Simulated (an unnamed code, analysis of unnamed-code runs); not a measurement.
# TiAl2O5 (Cmcm): the host for defect calculations, part 2 of 3

Aim: the runs on the perfect crystal TiAl2O5 (Cmcm) that a defect calculation needs first.

unnamed code; plane-wave PAW DFT, PBEsol; single point of the host's primitive cell on a dense mesh (the session's first sound run).

So far: Set-up; Primitive cell on a dense mesh; Self-consistent run.

### 4. Defect free supercell relaxed from its symmetric sites

This cell, the one that will hold the defects, is built from the relaxed host. Its coarser k-points can move the atoms a little, so it is relaxed from the symmetric sites, as the reference for the test of stability.

This step: plane-wave PAW DFT, PBEsol; relaxation of the defect-free supercell from its symmetric sites (unnamed code).

pristine.symmetric/input.yaml

```yaml
crystal:
  lattice:
    - [-10.8115332645, 0.0, 0.0]
    - [3.6038444215, -9.3604646669, 0.0]
    - [0.0, 0.0, 9.6414942194]
  atoms:
    - { symbol: Ti, position: [0.1050381827, 0.3151145482, 0.25] }
    - { symbol: Ti, position: [0.2282951506, 0.1848854518, 0.75] }
    - { symbol: Al, position: [0.1197458323, 0.359237497, 0.9438502109] }
    - { symbol: Al, position: [0.213587501, 0.140762503, 0.0561497891] }
    - { symbol: Al, position: [0.1197458323, 0.359237497, 0.5561497891] }
    - { symbol: Al, position: [0.213587501, 0.140762503, 0.4438502109] }
    - { symbol: O, position: [0.0625498045, 0.1876494134, 0.0667433396] }
    - { symbol: O, position: [0.2707835289, 0.3123505866, 0.9332566604] }
    - { symbol: O, position: [0.2707835289, 0.3123505866, 0.5667433396] }
    - { symbol: O, position: [0.0625498045, 0.1876494134, 0.4332566604] }
    - { symbol: O, position: [0.1517737678, 0.4553213034, 0.1176034058] }
    - { symbol: O, position: [0.1815595655, 0.0446786966, 0.8823965942] }
    - { symbol: O, position: [0.2452614676, 0.2357844028, 0.25] }
    - { symbol: O, position: [0.0880718657, 0.2642155972, 0.75] }
    - { symbol: O, position: [0.1517737678, 0.4553213034, 0.3823965942] }
    - { symbol: O, position: [0.1815595655, 0.0446786966, 0.6176034058] }
    - { symbol: Ti, position: [0.1050381827, 0.8151145482, 0.25] }
    - { symbol: Ti, position: [0.2282951506, 0.6848854518, 0.75] }
    - { symbol: Al, position: [0.1197458323, 0.859237497, 0.9438502109] }
    - { symbol: Al, position: [0.213587501, 0.640762503, 0.0561497891] }
    - { symbol: Al, position: [0.1197458323, 0.859237497, 0.5561497891] }
    - { symbol: Al, position: [0.213587501, 0.640762503, 0.4438502109] }
    - { symbol: O, position: [0.0625498045, 0.6876494134, 0.0667433396] }
    - { symbol: O, position: [0.2707835289, 0.8123505866, 0.9332566604] }
    - { symbol: O, position: [0.2707835289, 0.8123505866, 0.5667433396] }
    - { symbol: O, position: [0.0625498045, 0.6876494134, 0.4332566604] }
    - { symbol: O, position: [0.1517737678, 0.9553213034, 0.1176034058] }
    - { symbol: O, position: [0.1815595655, 0.5446786966, 0.8823965942] }
    - { symbol: O, position: [0.2452614676, 0.7357844028, 0.25] }
    - { symbol: O, position: [0.0880718657, 0.7642155972, 0.75] }
[... 60 atom lines left out ...]
    - { symbol: O, position: [0.8184404345, 0.9553213034, 0.1176034058] }
    - { symbol: O, position: [0.8482262322, 0.5446786966, 0.8823965942] }
    - { symbol: O, position: [0.9119281343, 0.7357844028, 0.25] }
    - { symbol: O, position: [0.7547385324, 0.7642155972, 0.75] }
    - { symbol: O, position: [0.8184404345, 0.9553213034, 0.3823965942] }
    - { symbol: O, position: [0.8482262322, 0.5446786966, 0.6176034058] }
basis:
  ecutwfc: 420
  xc_grid: 2
hamiltonian:
  xc: pbesol
kpoints:
  mp_grid: { grid: [1, 1, 1] }
scf:
  occupations: { method: fermi_dirac, width: 0.01 }
  max_iter: 80
output:
  forces: true
relax:
  f_tol: 0.01
  max_steps: 60
  escape_saddle: false
checkpoint:
  write: "../pristine.symmetric.run"
  compress: false
  write_wavefunctions: false
  write_every: 100000
```

The run is started by

```
$ dft run input.yaml --threads 4 --pin off --max-ram 7536MiB --backend cpu --events-out ev --progress --plain --runs-dir out
```

Numbers of over 12 decimals in the logs are rounded to 6 here.

The program printed:

```text
[... repeated set-up lines and file paths are left out, and long positions are rounded to six places ...]
[...]
Crystal: 96 atoms, lattice volume = 975.729 Å³
Basis set: ecut = 420 eV, 19047 PW (Γ), exchange–correlation on 150×144×144 points (8 copies of the dense FFT grid, shifted against one another)
Bands: 384, of which v1, the nominal top of the filled ones, is band 288 counted from 1 (287 counted from 0)
Symmetry: 24 space group operations
[...]
k-points: 1
[...]
SCF iter   1: F=—  HF=-76069.675811 eV  |F-HF|=—  |Δ(HF+E_count)|=         —  Δρ=1.61e-2  dr2=2.01e0  ethr=1.77e-3  ⟨swp⟩=6.0  Hψ=1600  notcnv=0  defer=11
[...]
SCF iter   8: F=-76069.198204 eV  HF=-76069.198203 eV  |F-HF|=3.09e-7  |Δ(HF+E_count)|=   1.04e-8  Δρ=1.09e-5  dr2=1.11e-6  ethr=4.34e-10  ⟨swp⟩=2.0  Hψ=1202  notcnv=0
SCF 1 converged in 8 iterations: F = -76069.198204 eV  dr2 = 1.11e-6
[...]
relax step   1: F+E_penalty+E_count = -76069.19820375 eV  Δ(F+E_penalty+E_count) = +0.000e0 eV  max|allowed force component| = 2.144e-2 eV/Å  Δτ_max = 0.0000 Å  (8 SCF iters, dr2 threshold 2.50e-6 eV, accepted)
[... the SCF cycles and remarks between the steps are left out from here to the last step ...]
relax step   2: F+E_penalty+E_count = -76069.19851922 eV  Δ(F+E_penalty+E_count) = -3.155e-4 eV  max|allowed force component| = 1.574e-2 eV/Å  Δτ_max = 0.0009 Å  (5 SCF iters, accepted)
SCF iter   1: F=—  HF=-76069.197170 eV  |F-HF|=—  |Δ(HF+E_count)|=         —  Δρ=1.41e-4  dr2=2.12e-4  ethr=1.11e-7  ⟨swp⟩=2.0  Hψ=690  notcnv=0  defer=92
[...]
SCF iter   6: F=-76069.198812 eV  HF=-76069.198812 eV  |F-HF|=2.43e-9  |Δ(HF+E_count)|=   2.89e-8  Δρ=1.28e-6  dr2=1.70e-8  ethr=1.74e-11  ⟨swp⟩=3.0  Hψ=961  notcnv=0
SCF 3 converged in 6 iterations: F = -76069.198812 eV  dr2 = 1.70e-8
relax step   3: F+E_penalty+E_count = -76069.19881205 eV  Δ(F+E_penalty+E_count) = -2.928e-4 eV  max|allowed force component| = 6.569e-3 eV/Å  Δτ_max = 0.0011 Å  (6 SCF iters, accepted)
SCF converged after 6 iterations
Free energy (F): -76069.198812 eV
[...]
Internal energy: -76069.198812 eV  (E = F + TS)
E sigma→0 (E₀):  -76069.198812 eV
Fermi energy:    8.334884 eV
[...]
--- Forces (eV/Å), atoms counted from 1 ---
  atom   1  Ti    -0.00049998    -0.00656869    -0.00000000
  atom   2  Ti     0.00049998     0.00656869     0.00000000
  atom   3  Al     0.00112204    -0.00113680    -0.00253788
  atom   4  Al    -0.00112204     0.00113680     0.00253788
  atom   5  Al     0.00112204    -0.00113680     0.00253788
  atom   6  Al    -0.00112204     0.00113680    -0.00253788
  atom   7  O      0.00165230     0.00305053    -0.00321149
  atom   8  O     -0.00165230    -0.00305053     0.00321149
  atom   9  O     -0.00165230    -0.00305053    -0.00321149
  atom  10  O      0.00165230     0.00305053     0.00321149
  atom  11  O      0.00039846    -0.00156784     0.00095662
  atom  12  O     -0.00039846     0.00156784    -0.00095662
  atom  13  O     -0.00021385     0.00234789     0.00000000
  atom  14  O      0.00021385    -0.00234789    -0.00000000
  atom  15  O      0.00039846    -0.00156784    -0.00095662
  atom  16  O     -0.00039846     0.00156784     0.00095662
  atom  17  Ti    -0.00049998    -0.00656869    -0.00000000
  atom  18  Ti     0.00049998     0.00656869     0.00000000
  atom  19  Al     0.00112204    -0.00113680    -0.00253788
  atom  20  Al    -0.00112204     0.00113680     0.00253788
  atom  21  Al     0.00112204    -0.00113680     0.00253788
  atom  22  Al    -0.00112204     0.00113680    -0.00253788
  atom  23  O      0.00165230     0.00305053    -0.00321149
  atom  24  O     -0.00165230    -0.00305053     0.00321149
  atom  25  O     -0.00165230    -0.00305053    -0.00321149
  atom  26  O      0.00165230     0.00305053     0.00321149
  atom  27  O      0.00039846    -0.00156784     0.00095662
  atom  28  O     -0.00039846     0.00156784    -0.00095662
  atom  29  O     -0.00021385     0.00234789     0.00000000
  atom  30  O      0.00021385    -0.00234789    -0.00000000
  atom  31  O      0.00039846    -0.00156784    -0.00095662
  atom  32  O     -0.00039846     0.00156784     0.00095662
  atom  33  Ti    -0.00049998    -0.00656869    -0.00000000
  atom  34  Ti     0.00049998     0.00656869     0.00000000
  atom  35  Al     0.00112204    -0.00113680    -0.00253788
  atom  36  Al    -0.00112204     0.00113680     0.00253788
  atom  37  Al     0.00112204    -0.00113680     0.00253788
  atom  38  Al    -0.00112204     0.00113680    -0.00253788
  atom  39  O      0.00165230     0.00305053    -0.00321149
  atom  40  O     -0.00165230    -0.00305053     0.00321149
[...]
atom  85  Al     0.00112204    -0.00113680     0.00253788
  atom  86  Al    -0.00112204     0.00113680    -0.00253788
  atom  87  O      0.00165230     0.00305053    -0.00321149
  atom  88  O     -0.00165230    -0.00305053     0.00321149
  atom  89  O     -0.00165230    -0.00305053    -0.00321149
  atom  90  O      0.00165230     0.00305053     0.00321149
  atom  91  O      0.00039846    -0.00156784     0.00095662
  atom  92  O     -0.00039846     0.00156784    -0.00095662
  atom  93  O     -0.00021385     0.00234789     0.00000000
  atom  94  O      0.00021385    -0.00234789    -0.00000000
  atom  95  O      0.00039846    -0.00156784    -0.00095662
  atom  96  O     -0.00039846     0.00156784     0.00095662
  max |Σ_I F_I| component: 6.51e-18 eV/Å
--- Relaxed structure (3 steps of the walk, 3 accepted, 0 SCFs on fresh bases) ---
  F+E_penalty+E_count = -76069.19881205 eV   max|allowed force component| = 6.569e-3 eV/Å
  atoms:
    - { symbol: Ti, position: [0.105131, 0.315152, 0.25] }
    - { symbol: Ti, position: [0.228202, 0.184848, 0.75] }
    - { symbol: Al, position: [0.119699, 0.359126, 0.943821] }
    - { symbol: Al, position: [0.213634, 0.140874, 0.056179] }
    - { symbol: Al, position: [0.119699, 0.359126, 0.556179] }
    - { symbol: Al, position: [0.213634, 0.140874, 0.443821] }
    - { symbol: O, position: [0.062577, 0.187688, 0.066761] }
    - { symbol: O, position: [0.270756, 0.312312, 0.933239] }
    - { symbol: O, position: [0.270756, 0.312312, 0.566761] }
    - { symbol: O, position: [0.062577, 0.187688, 0.433239] }
    - { symbol: O, position: [0.151671, 0.455273, 0.117557] }
    - { symbol: O, position: [0.181662, 0.044727, 0.882443] }
    - { symbol: O, position: [0.245277, 0.235631, 0.25] }
    - { symbol: O, position: [0.088057, 0.264369, 0.75] }
    - { symbol: O, position: [0.151671, 0.455273, 0.382443] }
    - { symbol: O, position: [0.181662, 0.044727, 0.617557] }
    - { symbol: Ti, position: [0.105131, 0.815152, 0.25] }
    - { symbol: Ti, position: [0.228202, 0.684848, 0.75] }
    - { symbol: Al, position: [0.119699, 0.859126, 0.943821] }
    - { symbol: Al, position: [0.213634, 0.640874, 0.056179] }
    - { symbol: Al, position: [0.119699, 0.859126, 0.556179] }
    - { symbol: Al, position: [0.213634, 0.640874, 0.443821] }
    - { symbol: O, position: [0.062577, 0.687688, 0.066761] }
    - { symbol: O, position: [0.270756, 0.812312, 0.933239] }
    - { symbol: O, position: [0.270756, 0.812312, 0.566761] }
    - { symbol: O, position: [0.062577, 0.687688, 0.433239] }
    - { symbol: O, position: [0.151671, 0.955273, 0.117557] }
    - { symbol: O, position: [0.181662, 0.544727, 0.882443] }
    - { symbol: O, position: [0.245277, 0.735631, 0.25] }
    - { symbol: O, position: [0.088057, 0.764369, 0.75] }
    - { symbol: O, position: [0.151671, 0.955273, 0.382443] }
    - { symbol: O, position: [0.181662, 0.544727, 0.617557] }
    - { symbol: Ti, position: [0.438465, 0.315152, 0.25] }
    - { symbol: Ti, position: [0.561535, 0.184848, 0.75] }
    - { symbol: Al, position: [0.453033, 0.359126, 0.943821] }
    - { symbol: Al, position: [0.546967, 0.140874, 0.056179] }
    - { symbol: Al, position: [0.453033, 0.359126, 0.556179] }
    - { symbol: Al, position: [0.546967, 0.140874, 0.443821] }
    - { symbol: O, position: [0.395910, 0.187688, 0.066761] }
    - { symbol: O, position: [0.604090, 0.312312, 0.933239] }
    - { symbol: O, position: [0.604090, 0.312312, 0.566761] }
    - { symbol: O, position: [0.395910, 0.187688, 0.433239] }
    - { symbol: O, position: [0.485004, 0.455273, 0.117557] }
    - { symbol: O, position: [0.514996, 0.044727, 0.882443] }
    - { symbol: O, position: [0.578610, 0.235631, 0.25] }
    - { symbol: O, position: [0.421390, 0.264369, 0.75] }
    - { symbol: O, position: [0.485004, 0.455273, 0.382443] }
    - { symbol: O, position: [0.514996, 0.044727, 0.617557] }
    - { symbol: Ti, position: [0.438465, 0.815152, 0.25] }
    - { symbol: Ti, position: [0.561535, 0.684848, 0.75] }
    - { symbol: Al, position: [0.453033, 0.859126, 0.943821] }
    - { symbol: Al, position: [0.546967, 0.640874, 0.056179] }
    - { symbol: Al, position: [0.453033, 0.859126, 0.556179] }
    - { symbol: Al, position: [0.546967, 0.640874, 0.443821] }
    - { symbol: O, position: [0.395910, 0.687688, 0.066761] }
    - { symbol: O, position: [0.604090, 0.812312, 0.933239] }
    - { symbol: O, position: [0.604090, 0.812312, 0.566761] }
    - { symbol: O, position: [0.395910, 0.687688, 0.433239] }
    - { symbol: O, position: [0.485004, 0.955273, 0.117557] }
    - { symbol: O, position: [0.514996, 0.544727, 0.882443] }
    - { symbol: O, position: [0.578610, 0.735631, 0.25] }
    - { symbol: O, position: [0.421390, 0.764369, 0.75] }
    - { symbol: O, position: [0.485004, 0.955273, 0.382443] }
    - { symbol: O, position: [0.514996, 0.544727, 0.617557] }
    - { symbol: Ti, position: [0.771798, 0.315152, 0.25] }
    - { symbol: Ti, position: [0.894869, 0.184848, 0.75] }
    - { symbol: Al, position: [0.786366, 0.359126, 0.943821] }
    - { symbol: Al, position: [0.880301, 0.140874, 0.056179] }
    - { symbol: Al, position: [0.786366, 0.359126, 0.556179] }
    - { symbol: Al, position: [0.880301, 0.140874, 0.443821] }
[...]
- { symbol: O, position: [0.818338, 0.455273, 0.382443] }
    - { symbol: O, position: [0.848329, 0.044727, 0.617557] }
    - { symbol: Ti, position: [0.771798, 0.815152, 0.25] }
    - { symbol: Ti, position: [0.894869, 0.684848, 0.75] }
    - { symbol: Al, position: [0.786366, 0.859126, 0.943821] }
    - { symbol: Al, position: [0.880301, 0.640874, 0.056179] }
    - { symbol: Al, position: [0.786366, 0.859126, 0.556179] }
    - { symbol: Al, position: [0.880301, 0.640874, 0.443821] }
    - { symbol: O, position: [0.729244, 0.687688, 0.066761] }
    - { symbol: O, position: [0.937423, 0.812312, 0.933239] }
    - { symbol: O, position: [0.937423, 0.812312, 0.566761] }
    - { symbol: O, position: [0.729244, 0.687688, 0.433239] }
    - { symbol: O, position: [0.818338, 0.955273, 0.117557] }
    - { symbol: O, position: [0.848329, 0.544727, 0.882443] }
    - { symbol: O, position: [0.911943, 0.735631, 0.25] }
    - { symbol: O, position: [0.754723, 0.764369, 0.75] }
    - { symbol: O, position: [0.818338, 0.955273, 0.382443] }
    - { symbol: O, position: [0.848329, 0.544727, 0.617557] }
```

Run time: 21 s. Hardware: 4 threads of Intel Xeon Platinum 8488C (Sapphire Rapids), shared host; peak memory 1.4 GiB.

Hardly anything moved in the relaxation; the energy changed by under 0.2 meV an atom.

(Continued in part 3 of 3.)

[Logs are printed without paths, hosts, clocks, repeated set-up lines and the standing remarks that a program may print on its own settings, such as how far it seeks lower states.]

[Hosts, paths, dates, database ids (printed as entryN), source tags and the programs' standing remarks are cut or masked in the printed files.]

[Runs of the host that timed out are not shown.]

[For some hosts the program warned that the k-mesh of the response run may be too coarse for force constants and the static dielectric constant; such warnings are not always shown.]
